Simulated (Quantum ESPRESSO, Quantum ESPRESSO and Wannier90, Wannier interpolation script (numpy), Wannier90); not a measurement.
## V: spin Hall conductivity from Wannier functions

Aim: the intrinsic spin Hall conductivity of V and its change with filling.

Main program and level: Quantum ESPRESSO and Wannier90; PBE, plane waves, spinors with spin–orbit coupling; Wannier interpolation.

Most raw output is cut from this account.

## 1. The structure

The structure is cubic, space group Im-3m (No. 229). Conventional cell: a = 3.029 Å, b = 3.029 Å, c = 3.029 Å, α = 90.00°, β = 90.00°, γ = 90.00°. V has 8 V at 2.62 Å nearest.

The cell is taken from the Crystallography Open Database. 

## 2. The state with spin–orbit coupling

Without spin–orbit coupling the spin Hall conductivity of a non-magnetic crystal vanishes, so the run uses two-component states. It also sets the energy scale for the windows of the Wannier step.

The input, scf.in:

```
&control
  calculation = 'scf', prefix = 'w', outdir = './tmp', pseudo_dir = './pseudo'
/
&system
  ibrav = 0, nat = 1, ntyp = 1
  ecutwfc = 71
  occupations = 'smearing', smearing = 'fd', degauss = 0.003675
  nbnd = 29
  noncolin = .true., lspinorb = .true.
/
&electrons
  conv_thr = 1e-09, mixing_beta = 0.4, mixing_mode = 'plain', electron_maxstep = 100
/
CELL_PARAMETERS angstrom
 -1.51435000 1.51435000 1.51435000
 1.51435000 -1.51435000 1.51435000
 1.51435000 1.51435000 -1.51435000
ATOMIC_SPECIES
 V 1.0 V.upf
ATOMIC_POSITIONS crystal
 V 0.00000000 0.00000000 0.00000000
K_POINTS automatic
 10 10 10 0 0 0
```

The run is started by

```
> OMP_NUM_THREADS=1 mpirun -n 4 pw.x -nk 4 -in scf.in > scf.out
```

It took 11 s on 4 MPI ranks of Intel Xeon Platinum 8488C (Sapphire Rapids), shared host; 44 s of CPU time.

Read from the output:

| Quantity | Value |
| --- | --- |
| Fermi energy | 16.07 eV |

The run, held to time reversal, converged; its Fermi energy lies at 16.07 eV on this program's zero.

## 3. States along a path

A path that lies mostly off the mesh serves as the test of the interpolation.

The input, bands.in:

```
&control
  calculation = 'bands', prefix = 'w', outdir = './tmp', pseudo_dir = './pseudo', verbosity = 'low'
/
&system
  ibrav = 0, nat = 1, ntyp = 1
  ecutwfc = 71
  occupations = 'smearing', smearing = 'fd', degauss = 0.003675
  nbnd = 29
  noncolin = .true., lspinorb = .true.
/
&electrons
  conv_thr = 1e-09, mixing_beta = 0.4, mixing_mode = 'plain', electron_maxstep = 100, diago_full_acc = .true.
/
CELL_PARAMETERS angstrom
 -1.51435000 1.51435000 1.51435000
 1.51435000 -1.51435000 1.51435000
 1.51435000 1.51435000 -1.51435000
ATOMIC_SPECIES
 V 1.0 V.upf
ATOMIC_POSITIONS crystal
 V 0.00000000 0.00000000 0.00000000
K_POINTS crystal_b
6
 0.00000000 0.00000000 0.00000000 10
 0.50000000 -0.50000000 0.50000000 10
 0.00000000 -0.00000000 0.50000000 10
 0.00000000 0.00000000 0.00000000 10
 0.25000000 0.25000000 0.25000000 10
 0.50000000 -0.50000000 0.50000000 10
```

The run is started by

```
> OMP_NUM_THREADS=1 mpirun -n 4 pw.x -nk 4 -in bands.in > bands.out
```

It took 9 s on 4 MPI ranks; 35 s of CPU time.

## 4. States on the Wannier mesh

This interface needs every point of a uniform mesh, without symmetry, and many empty states for the outer window.

The input, nscf.in:

```
&control
  calculation = 'nscf', prefix = 'w', outdir = './tmp', pseudo_dir = './pseudo', verbosity = 'low'
/
&system
  ibrav = 0, nat = 1, ntyp = 1
  ecutwfc = 71
  occupations = 'smearing', smearing = 'fd', degauss = 0.003675
  nbnd = 46
  noncolin = .true., lspinorb = .true.
  nosym = .true., noinv = .true.
/
&electrons
  conv_thr = 1e-09, mixing_beta = 0.4, mixing_mode = 'plain', electron_maxstep = 100, diago_full_acc = .true.
/
CELL_PARAMETERS angstrom
 -1.51435000 1.51435000 1.51435000
 1.51435000 -1.51435000 1.51435000
 1.51435000 1.51435000 -1.51435000
ATOMIC_SPECIES
 V 1.0 V.upf
ATOMIC_POSITIONS crystal
 V 0.00000000 0.00000000 0.00000000
K_POINTS crystal
216
 0.0000000000 0.0000000000 0.0000000000 0.00462963
 0.0000000000 0.0000000000 0.1666666667 0.00462963
 0.0000000000 0.0000000000 0.3333333333 0.00462963
 ... (the rest of the uniform mesh)
```

The run is started by

```
> OMP_NUM_THREADS=1 mpirun -n 4 pw.x -nk 4 -in nscf.in > nscf.out
```

Run time: 48 s. Hardware: 4 MPI ranks.

## 5. Overlaps, projections and spin matrices

Overlaps between neighbouring points give spreads and the position operator; the spin matrices serve the spin current.

The input, pw2wan.in:

```
&inputpp
  outdir = './tmp', prefix = 'w', seedname = 'w'
  write_mmn = .true., write_amn = .true., write_spn = .true., spn_formatted = .true.
/
```

The run is started by

```
> OMP_NUM_THREADS=1 mpirun -n 4 pw2wannier90.x -in pw2wan.in > pw2wannier90.out
```

Wall time 20 s (4 MPI ranks); 77 s of CPU time.

## 6. Wannier90

The subspace is chosen for smoothness across the zone with the frozen states kept; with no localisation steps the functions are the projections of the trial orbitals on that subspace.

The input, w.win:

```
num_wann = 18
num_bands = 38
exclude_bands = 1-8
dis_win_max = 62.32
dis_froz_max = 19.07
dis_num_iter = 100
dis_conv_tol = 1e-7
dis_mix_ratio = 0.8
num_iter = 0
conv_tol = 1e-6
conv_window = 4
num_print_cycles = 50
guiding_centres = true
spinors = true
spn_formatted = true
write_u_matrices = true
begin projections
f=0.000000,0.000000,0.000000:s;p;d
end projections
begin unit_cell_cart
ang
 -1.51435000 1.51435000 1.51435000
 1.51435000 -1.51435000 1.51435000
 1.51435000 1.51435000 -1.51435000
end unit_cell_cart
begin atoms_frac
V 0.00000000 0.00000000 0.00000000
end atoms_frac
mp_grid = 6 6 6
begin kpoints
 0.0000000000 0.0000000000 0.0000000000
 0.0000000000 0.0000000000 0.1666666667
 0.0000000000 0.0000000000 0.3333333333
 ... (the rest of the uniform mesh)
end kpoints
```

The run is started by

```
> OMP_NUM_THREADS=1 mpirun -n 4 wannier90.x w > wannier90.out
```

This step gave:

| Item | Value |
| --- | --- |
| gauge-invariant spread | 12.41 Å² |
| diagonal spread | 7.77e-6 Å² |
| off-diagonal spread | 9.143 Å² |
| total spread | 21.55 Å² |

## 7. Check of the interpolation

Before any sum the model is held against the path.

The input, w.win:

```
(the same file with)
geninterp = true
```

The run is started by

```
> OMP_NUM_THREADS=1 postw90.x w > geninterp.out
```

Wannier model against the run's bands. Electronic bands along the path, in eV, zero at the Fermi level; # counts the bands kept:

```
  point     #3     #4     #5     #6    #7    #8    #9   #10
      Γ   0.38   0.38   0.38   0.38  0.42  0.42  2.33  2.33
halfway  -0.51  -0.51   0.80   0.80  0.83  0.83  1.88  1.88
      H  -2.87  -2.87   3.70   3.70  3.70  3.70  3.75  3.75
halfway  -1.55  -1.55   0.73   0.73  1.51  1.51  3.83  3.83
      N  -1.08  -1.08   1.53   1.53  2.32  2.32  2.67  2.67
halfway  -0.39  -0.39  -0.06  -0.06  1.94  1.94  2.01  2.01
      Γ   0.38   0.38   0.38   0.38  0.42  0.42  2.33  2.33
halfway  -0.72  -0.72  -0.72  -0.72  2.33  2.33  2.36  2.36
      P  -1.09  -1.09  -1.09  -1.09  2.75  2.75  2.75  2.75
halfway  -1.36  -1.36  -0.78  -0.78  2.66  2.66  2.68  2.68
      H  -2.87  -2.87   3.70   3.70  3.70  3.70  3.75  3.75
```

The same for DFT:

```
point     #3     #4     #5     #6    #7    #8    #9   #10
    Γ   0.38   0.38   0.38   0.38  0.42  0.42  2.33  2.33
    H  -2.87  -2.87   3.57   3.57  3.57  3.57  3.62  3.62
    N  -1.08  -1.08   1.53   1.53  2.32  2.32  2.67  2.67
    Γ   0.38   0.38   0.38   0.38  0.42  0.42  2.33  2.33
    P  -1.09  -1.09  -1.09  -1.09  2.73  2.73  2.73  2.73
    H  -2.87  -2.87   3.57   3.57  3.57  3.57  3.62  3.62
```

This step gave:

```yaml
miss_along_the_path_near_the_fermi_energy_r_m_s: 0.0111 eV
miss_along_the_path_near_the_fermi_energy_largest: 0.0663 eV
```

## 8. Berry-phase sums

Now the model is summed over the zone. Several meshes show the convergence; the finer ones use the symmetry of the state to skip equivalent points.

A script takes Wannier90's subspace and gauge as they are, with no iterations of its own, and reads the exact spin matrices. Pairs of states closer than 0.02 eV are damped in the spin and orbital sums (the key broadening serves the optics alone). Meshes are rounded to multiples of the Wannier mesh, and the results are averaged over the point group, which imposes its zeros and equalities. 

The input, berry.in:

```
seed = w
model = wannier90
reduce_mesh = true
fermi_energy = 16.06566
temperature = 300
threads = 4
electrons = 5
meshes = 48 48 48  96 96 96  144 144 144
outer_window = 9.34 62.32
frozen_window = 9.34 19.07
broadening = 0.2
```

The run is started by

```
> python berry.py berry.in
```

Wall time 52 s (4 threads); peak memory 0.33 GiB.

The model follows the run's bands within 1.5 eV of the Fermi energy to 11 meV r.m.s. and 66 meV at worst, inside the 50 and 400 meV that were set as limits.

On the meshes from coarse to fine the spin Hall component z:xy at 300 K reads -42, -41 and -42 (hbar/e) S/cm. The last step changes it by about 2 %, so at the Fermi energy the sum has settled for this model.

T = 300 K, mesh [144, 144, 144]. The spin Hall conductivity, z:xy = x:yz = y:zx by shift of the Fermi energy, zero at the neutral filling:

```
shift of the Fermi energy (eV)  spin Hall conductivity, z:xy = x:yz = y:zx ((hbar/e) S/cm)
                         -1.50                                                        42.9
                         -1.40                                                        49.7
                         -1.30                                                        93.8
                         -1.20                                                         113
                         -1.10                                                        -1.7
                         -1.00                                                       -73.2
                         -0.90                                                        -118
                         -0.80                                                       -68.5
                         -0.65                                                       -64.1
                         -0.55                                                         -76
                         -0.45                                                        -134
                         -0.35                                                        -246
                         -0.25                                                        -106
                         -0.15                                                       -57.7
                         -0.05                                                       -44.3
                          0.00                                                       -42.1
                          0.05                                                       -41.8
                          0.15                                                       -48.7
                          0.25                                                       -83.8
                          0.35                                                        -173
                          0.45                                                        -171
                          0.55                                                        -198
                          0.65                                                        -192
                          0.80                                                        -171
                          0.90                                                        -162
                          1.00                                                        -153
                          1.10                                                        -141
                          1.20                                                        -133
                          1.30                                                        -127
                          1.40                                                        -122
                          1.50                                                        -115
```

## 9. Spin Hall conductivity by postw90

postw90 gives one component by its own formula, as a check of size and sign.

The input, w.win:

```
(the same file with)
berry = true
berry_task = shc
shc_method = qiao
berry_kmesh = 30 30 30
shc_alpha = 1
shc_beta = 2
shc_gamma = 3
kubo_adpt_smr = false
kubo_smr_fixed_en_width = 0.1
fermi_energy_min = 15.0657
fermi_energy_max = 17.0657
fermi_energy_step = 0.1
```

The run is started by

```
> OMP_NUM_THREADS=1 mpirun -n 4 postw90.x w > shc.out
```

T = 0 K, mesh [30, 30, 30]. Table of spin Hall conductivity, z:xy by shift of the Fermi energy, zero at the Fermi energy typed for the model:

```
shift of the Fermi energy (eV)  spin Hall conductivity, z:xy ((hbar/e) S/cm)
                        -1.000                                         -35.2
                        -0.900                                         -37.9
                        -0.800                                         -40.3
                        -0.700                                         -34.3
                        -0.600                                         -80.9
                        -0.500                                         -62.6
                        -0.400                                          -166
                        -0.300                                         -77.5
                        -0.200                                         -43.2
                        -0.100                                         -38.6
                         0.000                                         -45.6
                         0.100                                         -52.6
                         0.200                                         -68.3
                         0.300                                         -99.5
                         0.400                                          -138
                         0.500                                          -124
                         0.600                                          -154
                         0.700                                          -150
                         0.800                                          -144
                         0.900                                          -134
                         1.000                                          -107
```

The scan is centred on the Fermi energy typed for the model. At zero temperature and on this coarse mesh it is a rough check: at zero shift it gives -45.6, and the dense sum at 300 K gave -42.1 for this component. The two also damp close pairs of states differently (0.1 and 0.02 eV), which matters where spin–orbit splittings are that small.

## 10. A check by hand

The volume an atom is 13.89 Å³, and its cube root, d = 2.40 Å, serves as a length scale. One conductance quantum over that length gives (e²/h)/d = 3.874×10⁻⁵ S / 2.40×10⁻⁸ cm = 1614 S/cm. The computed -42 (ħ/e) × S/cm is -0.03 of that. For a sample with a resistivity of 50 μΩ cm (σ = 2×10⁴ S/cm, a value assumed for the example) the spin Hall angle, θ = (2e/ħ) σ_s/σ, would be 2 × -42/20000 = -0.42 %; authors who leave out the factor 2 quote half of that.

## 11. Outcome

| Property | Result |
| --- | --- |
| spin Hall conductivity z:xy (spin:current,field) at 300 K | -42 (hbar/e) S/cm |
| Wannier functions | 18, miss along the path 11 meV r.m.s. near the Fermi energy |

In words: The spin Hall conductivity z:xy is -42 (hbar/e) S/cm, a small value. Only the intrinsic part is computed; wherever there are carriers, scattering adds side-jump and skew parts of either sign.

[Logs and program files are shortened in this print: banners, set-up blocks, solver, clock and traceback lines can be left out without a mark of their own.]

[Logs are printed without paths, hosts, clocks, repeated set-up lines and the standing remarks that a program may print on its own settings, such as how far it seeks lower states.]

[Hosts, paths, dates, database ids (printed as entryN), source tags and the programs' standing remarks are cut or masked in the printed files.]

[Where a cell is said to come from a database of computed structures, the database is the Materials Project.]

[Lattice constants of own cells that a recipe calls measured were typed without a cited source.]

[This study's Quantum ESPRESSO runs used version 7.5.]
